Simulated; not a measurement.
# HBr (Fmmm): phonons up a ladder of methods, part 4 of 4

Which level is worth its cost for the vibrations of HBr (Fmmm)?

DFT PBEsol, scalar-relativistic, plane waves, PAW (the session's first sound run).

So far. Step 11 (Phonons at this level, cutoff 979.61 eV, level BLYP, NC): The highest optical mode at the zone centre (no LO-TO term) is -1000.5 cm⁻¹, -15.3 cm⁻¹ against the base run, at a volume +202.5 % from the base. Acoustic zeros apart, the lowest mode solved is imaginary, 2557.7i cm⁻¹, so the energy falls along it. Step 12 (Relaxation at the next level, cutoff 979.61 eV, level …): The volume is 31.86 Å³/atom, +28.6 % against the base level.

The database entry behind the starting cell is an old determination (1933), so it need not match the best structure at ambient conditions.

**13. Phonons at this level, cutoff 979.61 eV, level PBE, NC**

Level of this step: DFT PBE, scalar-relativistic, plane waves, norm-conserving pseudopotentials.

Phonons at this level's own cell.

The input, input.yaml:

```yaml
crystal:
  lattice:
    - [0.0, 4.3537456225, 4.3537147475]
    - [1.6806259757, 0.0, 4.3537147475]
    - [1.6806259757, 4.3537456225, 0.0]
  atoms:
    - { symbol: H, position: [0.0, 0.0, 0.0] }
    - { symbol: Br, position: [0.5, 0.5, 0.5] }
kpoints:
  mp_grid: { grid: [8, 8, 8] }
hamiltonian:
  xc: pbe
  pseudopotentials: { kind: nc }
scf:
  occupations: { method: fixed }
output:
  eigenvalues: true
phonons:
  method: dfpt
  dielectric: true
  rigid_motions: translations
  raman: true
  qmesh: [2, 2, 2]
  temperatures: { t_max: 1000, t_step: 50 }
  qpath:
    path:
      - [[0.0, 0.0, 0.0], [0.49999645, 0.49999823, -1.77e-06], [-7.09e-06, 0.49999645, -0.50000355], [0.0, 0.0, 0.0], [0.0, -0.32450564, -0.32450564]]
      - [[-7.09e-06, 0.32450209, -0.67549791], [-7.09e-06, 0.49999645, -0.50000355]]
      - [[0.49999645, 0.49999823, -1.77e-06], [0.49999645, 0.24999823, -0.25000177], [-3.55e-06, -1.77e-06, -0.50000177], [0.0, 0.0, 0.0]]
    npoints: 10
```

On the command line:

```
dft run input.yaml --threads 4 --pin off --max-ram 7168MiB --backend cpu --events-out ev --progress --plain --runs-dir out
```

Numbers of over 12 decimals in the logs are rounded to 6 here.

The log of the run:

```text
[...]
Crystal: 2 atoms, lattice volume = 63.712 Å³
Basis set: ecut = 979.609905 eV, 4377 PW (Γ), exchange–correlation on 128×128×128 points (8 copies of the dense FFT grid, shifted against one another)
Bands: 8, of which v1, the nominal top of the filled ones, is band 4 counted from 1 (3 counted from 0)
Symmetry: 8 space group operations
[...]
optical modes at Γ + LO–TO along q̂ = [0.0000, 0.0000, 1.0000]:
      ω (cm⁻¹)  modes    IR ((D/Å)²/amu)  static Raman (Å⁴/amu)  depolarisation
      -2354.53      1          2783.6422                 0.0000               —
       -995.00      1             0.8210                 0.0000               —
       -987.33      1             0.8238                 0.0000               —
--- Phonons (arbitrary-q DFPT): 5 irreducible q on the 2×2×2 mesh ---
[...]
interpolated dispersion: 84 rows × 6 modes
[...]
[key lines of the parts left out:]
SCF converged after 8 iterations
Free energy (F): -548.641818 eV
Fermi energy:    -2.790426 eV
```

Wall time 20 min (4 threads of Arm Neoverse V2, shared host); peak memory 5.6 GiB; 73 min of CPU time.

The highest optical mode at the zone centre (no LO-TO term) is -995.0 cm⁻¹, -9.8 cm⁻¹ against the base run, at a volume +28.6 % from the base. Acoustic zeros apart, the lowest mode solved is imaginary, 2354.8i cm⁻¹, so the energy falls along it.

The log warns of the k mesh: “the force constants stand on the 8×8×8 k-mesh, whose period is 7.91 times the interband length at k = (0.0000, -0.5000, -0.5000), direct gap 1.862 eV, under 14: take them and everything formed from them as unconverged”.

**14. Relaxation at the next level, cutoff 420 eV, level PBE+D3(BJ), PAW**

PBE is the common GGA; it tends to give cells a little large. A dispersion correction is added, which pulls weakly bound parts together and so changes the cell and the soft modes. The cell is relaxed at this level first, starting from the base cell; the level goes from PBEsol, PAW to PBE+D3(BJ), PAW. More than one thing changes, so a shift can't be laid on one alone.

This step: DFT PBE+D3(BJ), scalar-relativistic, plane waves, PAW.

The input, input.yaml:

```yaml
crystal:
  lattice:
    - [0.0, 3.8497299458, 3.8500463431]
    - [1.6719536351, 0.0, 3.8500463431]
    - [1.6719536351, 3.8497299458, 0.0]
  atoms:
    - { symbol: H, position: [0.0, 0.0, 0.0] }
    - { symbol: Br, position: [0.5, 0.5, 0.5] }
kpoints:
  mp_grid: { grid: [8, 8, 8] }
hamiltonian:
  xc: pbe
  dispersion: d3bj
scf:
  occupations: { method: fixed }
output:
  forces: true
  stress: true
  eigenvalues: true
  write_density: true
  write_potential: true
  elf: true
  volumetric_format: npy
relax:
  adjacent_minimum: "off"
  f_tol: 0.001
  max_steps: 60
  cell: { stress_tol: 0.01 }
```

The log of the run:

```text
[...]
Crystal: 2 atoms, lattice volume = 49.562 Å³
Basis set: ecut = 420 eV, 965 PW (Γ), exchange–correlation on 80×60×60 points (8 copies of the dense FFT grid, shifted against one another)
Bands: 8, of which v1, the nominal top of the filled ones, is band 4 counted from 1 (3 counted from 0)
Symmetry: 8 space group operations
[...]
k-points: 95 of 512
[...]
P = ⅓ Tr σ = 0.0002 GPa (0.002 kbar)
--- Band table (eV; the first three rows and the last of 95) ---
[...]
--- Relaxed structure (7 steps of the walk, 7 accepted, 2 SCFs on fresh bases) ---
[...]
cell:  # Å, volume = 45.9560 Å³
    - [0, 3.701679, 3.701673]
    - [1.676932, 0, 3.701673]
    - [1.676932, 3.701679, 0]
  atoms:
    - { symbol: H, position: [0, 0, 0] }
    - { symbol: Br, position: [0.500000, 0.500000, 0.5] }
[key lines of the parts left out:]
SCF converged after 9 iterations
Free energy (F): -2799.097355 eV
Fermi energy:    -0.699709 eV
```

Elapsed: 6.3 s, on 4 threads; peak memory 0.36 GiB; 23 s of CPU time.

The volume is 22.98 Å³/atom, -7.3 % against the base level.

**15. Phonons at this level, cutoff 420 eV, level PBE+D3(BJ), PAW**

Phonons at this level's own cell.

The input, input.yaml:

```yaml
crystal:
  lattice:
    - [0.0, 3.7016787054, 3.7016730562]
    - [1.6769319733, 0.0, 3.7016730562]
    - [1.6769319733, 3.7016787054, 0.0]
  atoms:
    - { symbol: H, position: [0.0, 0.0, 0.0] }
    - { symbol: Br, position: [0.5, 0.5, 0.5] }
kpoints:
  mp_grid: { grid: [8, 8, 8] }
hamiltonian:
  xc: pbe
  dispersion: d3bj
scf:
  occupations: { method: fixed }
output:
  eigenvalues: true
phonons:
  method: dfpt
  dielectric: true
  rigid_motions: translations
  qmesh: [2, 2, 2]
  temperatures: { t_max: 1000, t_step: 50 }
  qpath:
    path:
      - [[0.0, 0.0, 0.0], [0.49999924, 0.49999962, -3.8e-07], [-1.53e-06, 0.49999924, -0.50000076], [0.0, 0.0, 0.0], [0.0, -0.35261341, -0.35261341]]
      - [[-1.53e-06, 0.35261265, -0.64738735], [-1.53e-06, 0.49999924, -0.50000076]]
      - [[0.49999924, 0.49999962, -3.8e-07], [0.49999924, 0.24999962, -0.25000038], [-7.6e-07, -3.8e-07, -0.50000038], [0.0, 0.0, 0.0]]
    npoints: 10
```

The log of the run:

```text
[...]
Crystal: 2 atoms, lattice volume = 45.956 Å³
Basis set: ecut = 420 eV, 909 PW (Γ), exchange–correlation on 72×72×72 points (8 copies of the dense FFT grid, shifted against one another)
Bands: 8, of which v1, the nominal top of the filled ones, is band 4 counted from 1 (3 counted from 0)
Symmetry: 16 space group operations
k-points: 150 of 512 (irreducible under 2 space group operations, time reversal used)
[...]
ω (cm⁻¹)  modes    IR ((D/Å)²/amu)
[...]
-997.05      1             0.9909
  optical modes at Γ + LO–TO along q̂ = [0.0000, 0.0000, 1.0000]:
      ω (cm⁻¹)  modes    IR ((D/Å)²/amu)
      -2359.39      1          2797.0112
      -1007.20      1             0.9909
       -997.05      1             0.9909
--- Phonons (arbitrary-q DFPT): 4 irreducible q on the 2×2×2 mesh ---
[...]
interpolated dispersion: 84 rows × 6 modes
[...]
[key lines of the parts left out:]
SCF converged after 7 iterations
Free energy (F): -2799.097355 eV
Fermi energy:    -0.699714 eV
```

Wall time 57 s (4 threads); peak memory 0.92 GiB; 3.7 min of CPU time.

Without the LO-TO term. Patterns of degenerate modes are one choice out of their space. Modes at Γ, with each element's share of the kinetic energy (negative means imaginary):

```
mode  frequency (cm⁻¹)  symmetry  H %  Br %
   1           -2359.4       A2u   99     1
   2           -1007.2        Eu   99     1
   3           -1007.2        Eu   99     1
   4               0.0  acoustic    1    99
   5               0.0  acoustic    1    99
   6               0.0  acoustic    1    99
```

The highest optical mode at the zone centre (no LO-TO term) is -1007.2 cm⁻¹, -22.0 cm⁻¹ against the base run, at a volume -7.3 % from the base. Acoustic zeros apart, the lowest mode solved is imaginary, 2366.7i cm⁻¹, so the energy falls along it.

The log warns of the k mesh: “the force constants stand on the 8×8×8 k-mesh, whose period is 7.86 times the interband length at k = (0.0000, -0.5000, -0.5000), direct gap 1.821 eV, under 14: take them and everything formed from them as unconverged”.

**16. Side by side**

Times are for 4 threads of Arm Neoverse V2, shared host. The series side by side:

```
no.            level  highest optical mode at the zone centre (no LO-TO term) (cm⁻¹)  volume per atom (Å³)  lowest optical zone-centre mode (cm⁻¹)     time  memory (GiB)
  1      PBEsol, PAW                                                          -985.2                 24.78                                   -2184  4.6 min           2.9
  2         LDA, PAW                                                          -985.5                 19.93                                   -2074     50 s          0.84
  3         PBE, PAW                                                          -993.1                 31.73                                   -2372  7.5 min           4.0
  4         BLYP, NC                                                           -1001                 74.97                                   -2558   11 min           6.5
  5          PBE, NC                                                            -995                 31.86                                   -2355   20 min           5.6
  6  PBE+D3(BJ), PAW                                                           -1007                 22.98                                   -2359     57 s          0.92
```

The runs together. Table of phonon density of states by wavenumber; read off at these points; values in 1/cm⁻¹/cell:

```
wavenumber (cm⁻¹)  PBEsol, PAW  LDA, PAW  PBE, PAW  BLYP, NC  PBE, NC  PBE+D3(BJ), PAW
          -2000.0       2.7e-4    3.8e-4    1.4e-4    1.3e-4   1.5e-4           1.3e-4
          -1750.0       1.2e-4    1.6e-4    9.0e-5    1.0e-4   9.0e-5           1.1e-4
          -1500.0       1.1e-4    1.5e-4    9.0e-5    1.0e-4   9.0e-5           1.1e-4
          -1250.0       1.3e-4    1.6e-4    1.0e-4    1.1e-4   1.0e-4           1.5e-4
          -1000.0      0.00282     0.003   0.00284   0.00287  0.00292          0.00371
           -750.0      0.00181   0.00184   0.00178   0.00173  0.00176          0.00171
           -500.0      0.00121   0.00124    0.0014   0.00320  0.00136          0.00117
           -250.0      0.00580   0.00145   0.00311   0.00248  0.00322          0.00552
           -125.0      0.00831    0.0112    0.0064   0.00539  0.00637          0.00848
              0.0       0.0101   0.00704    0.0102    0.0100   0.0102          0.00729
             75.0      0.00571    0.0139   0.00479   0.00402  0.00475           0.0106
            250.0      0.00232   0.00328   0.00174   0.00146  0.00177          0.00230
            500.0      0.00326   0.00216   0.00353   0.00322  0.00346          0.00325
            750.0       8.0e-5    1.0e-4    7.0e-5    8.0e-5   7.0e-5           9.0e-5
           1000.0       8.5e-5    1.1e-4    7.0e-5    7.0e-5   7.0e-5           9.0e-5
           1250.0       1.2e-4    1.4e-4    7.0e-5    7.0e-5   7.0e-5           1.2e-4
           1500.0       1.5e-4    2.4e-4    8.0e-5    8.0e-5   8.5e-5           1.3e-4
           1750.0       7.6e-4    6.7e-4   0.00111    6.1e-4  0.00113          0.00133
           2000.0      0.00102    4.4e-4    6.0e-4    3.6e-4   6.0e-4           9.9e-4
           2250.0       4.2e-4         -    8.0e-4    3.5e-4   8.4e-4                -
```

The runs together, line Br. Partial phonon density of states, Br against wavenumber; read off at these points; values in 1/cm⁻¹/cell:

```
wavenumber (cm⁻¹)  PBEsol, PAW  LDA, PAW  PBE, PAW  BLYP, NC  PBE, NC  PBE+D3(BJ), PAW
          -2000.0            0         0         0         0        0           9.9e-6
          -1800.0       3.5e-7    1.9e-7         0         0        0                0
          -1600.0            0         0         0         0        0                0
          -1400.0            0         0         0         0        0                0
          -1200.0            0         0         0         0        0                0
          -1000.0       3.3e-5    3.9e-5    3.7e-5    4.3e-5   4.1e-5           5.3e-5
           -800.0       2.9e-5    5.0e-5    3.5e-5    4.6e-5   3.5e-5           3.1e-5
           -600.0       7.0e-5    2.7e-5    6.5e-5    4.7e-5   7.2e-5           1.1e-4
           -400.0       2.5e-4    5.2e-5    3.9e-4    2.3e-4   3.3e-4           3.8e-4
           -200.0      0.00669   0.00246   0.00489   0.00682  0.00510          0.00606
           -149.0      0.00829   0.00859   0.00666   0.00814  0.00654          0.00647
           -120.5      0.00676   0.00926   0.00611   0.00660  0.00574          0.00553
              0.0      0.00884   0.00710   0.00938   0.00976  0.00951          0.00679
             50.2       0.0114    0.0134   0.00915   0.00702  0.00936           0.0114
            200.0      0.00121   0.00216   0.00125   0.00116  0.00126           9.9e-4
            400.0       3.0e-5    5.3e-5    9.1e-5    2.6e-5   8.3e-5           2.7e-5
            600.0            0    1.0e-5    1.0e-5         0   1.0e-5           7.9e-6
            800.0            0    1.0e-5    1.0e-5         0   1.0e-5                0
           1000.0            0         0         0         0        0                0
           1200.0            0         0         0         0        0                0
           1400.0       4.5e-6    1.0e-5         0         0        0           1.0e-5
           1600.0       1.0e-5    2.9e-6         0    6.8e-6        0           7.9e-6
           1800.0       1.0e-5    2.1e-5    1.5e-6    5.2e-6   1.0e-5           1.1e-5
           2000.0       3.1e-5    9.9e-6    1.1e-5    2.7e-5   1.0e-5           4.5e-5
           2200.0       4.9e-5         -    1.7e-5         0   1.7e-5           4.0e-5
```

**17. The ladder**

All rungs together, with their cost.

Cost is the CPU time of the rung's last relaxation and its phonon run, which differ in method or in what they compute, so the costs are not like for like. Ladder, by row:

```
          level  volume (Å³/atom)  gap on mesh (eV)  highest optical mode at Γ (cm⁻¹)  lowest solved mode, acoustic zeros apart (cm⁻¹)  highest frequency (cm⁻¹)  zero-point energy (eV/cell)  mean ε∞  core-minutes
    PBEsol, PAW             24.78             1.418                            -985.2                                            -2187                      2252                            –    7.537          18.3
       LDA, PAW             19.93             0.884                            -985.5                                            -2092                      2005                            –    8.662           3.6
       PBE, PAW             31.73             1.516                            -993.1                                            -2372                      2522                            –     6.76            30
       BLYP, NC             74.97             1.382                             -1000                                            -2558                      3039                            –    2.837          48.3
        PBE, NC             31.86             1.518                              -995                                            -2355                      2496                            –    6.621          74.5
PBE+D3(BJ), PAW             22.98             1.143                             -1007                                            -2367                      2231                            –    8.638           4.1
```

**18. What came out**

- highest optical mode at the zone centre (no LO-TO term), PBEsol, PAW: -985 cm⁻¹
- highest optical mode at the zone centre (no LO-TO term), LDA, PAW: -986 cm⁻¹
- highest optical mode at the zone centre (no LO-TO term), PBE, PAW: -993 cm⁻¹
- highest optical mode at the zone centre (no LO-TO term), BLYP, NC: -1001 cm⁻¹
- highest optical mode at the zone centre (no LO-TO term), PBE, NC: -995 cm⁻¹
- highest optical mode at the zone centre (no LO-TO term), PBE+D3(BJ), PAW: -1007 cm⁻¹

What this shows: Across the rungs the highest optical mode at the zone centre (no LO-TO term) spans -1007 cm⁻¹ (PBE+D3(BJ), PAW) to -985 cm⁻¹ (PBEsol, PAW), a spread of 2.2 % of the base value, while the cell spans 19.93 (LDA, PAW) to 74.97 Å³/atom (BLYP, NC). The structure has imaginary modes at every level. The phonon runs cost from 3.2 min (LDA, PAW) to 73 min (PBE, NC) of CPU time. The rungs differ in method, mesh or in what they compute (field response, Raman tensors), so these times are not like for like. The lowest optical mode at Γ spans -2558 cm⁻¹ (BLYP, NC) to -2074 cm⁻¹ (LDA, PAW) (negative means imaginary). With the field response the log warns that the k mesh is coarse for the force constants too, so the frequencies may not be converged. The relaxed cell left the space group of the starting entry, even within 0.1 Å, so it may not be the phase that the entry, or a measurement on it, describes. In at least one run the field response is not settled by the k meshes in reach, so its dielectric tensor, Born charges and longitudinal modes are rough. In the phonons the program treats the change of the C6 weights of the dispersion term with coordination only in part. These are harmonic frequencies at zero temperature: anharmonic shifts, linewidths and thermal expansion are left out.

[Logs are printed without paths, hosts, clocks, repeated set-up lines and the standing remarks that a program may print on its own settings, such as how far it seeks lower states.]

[Hosts, paths, dates, database ids (printed as entryN), source tags and the programs' standing remarks are cut or masked in the printed files.]
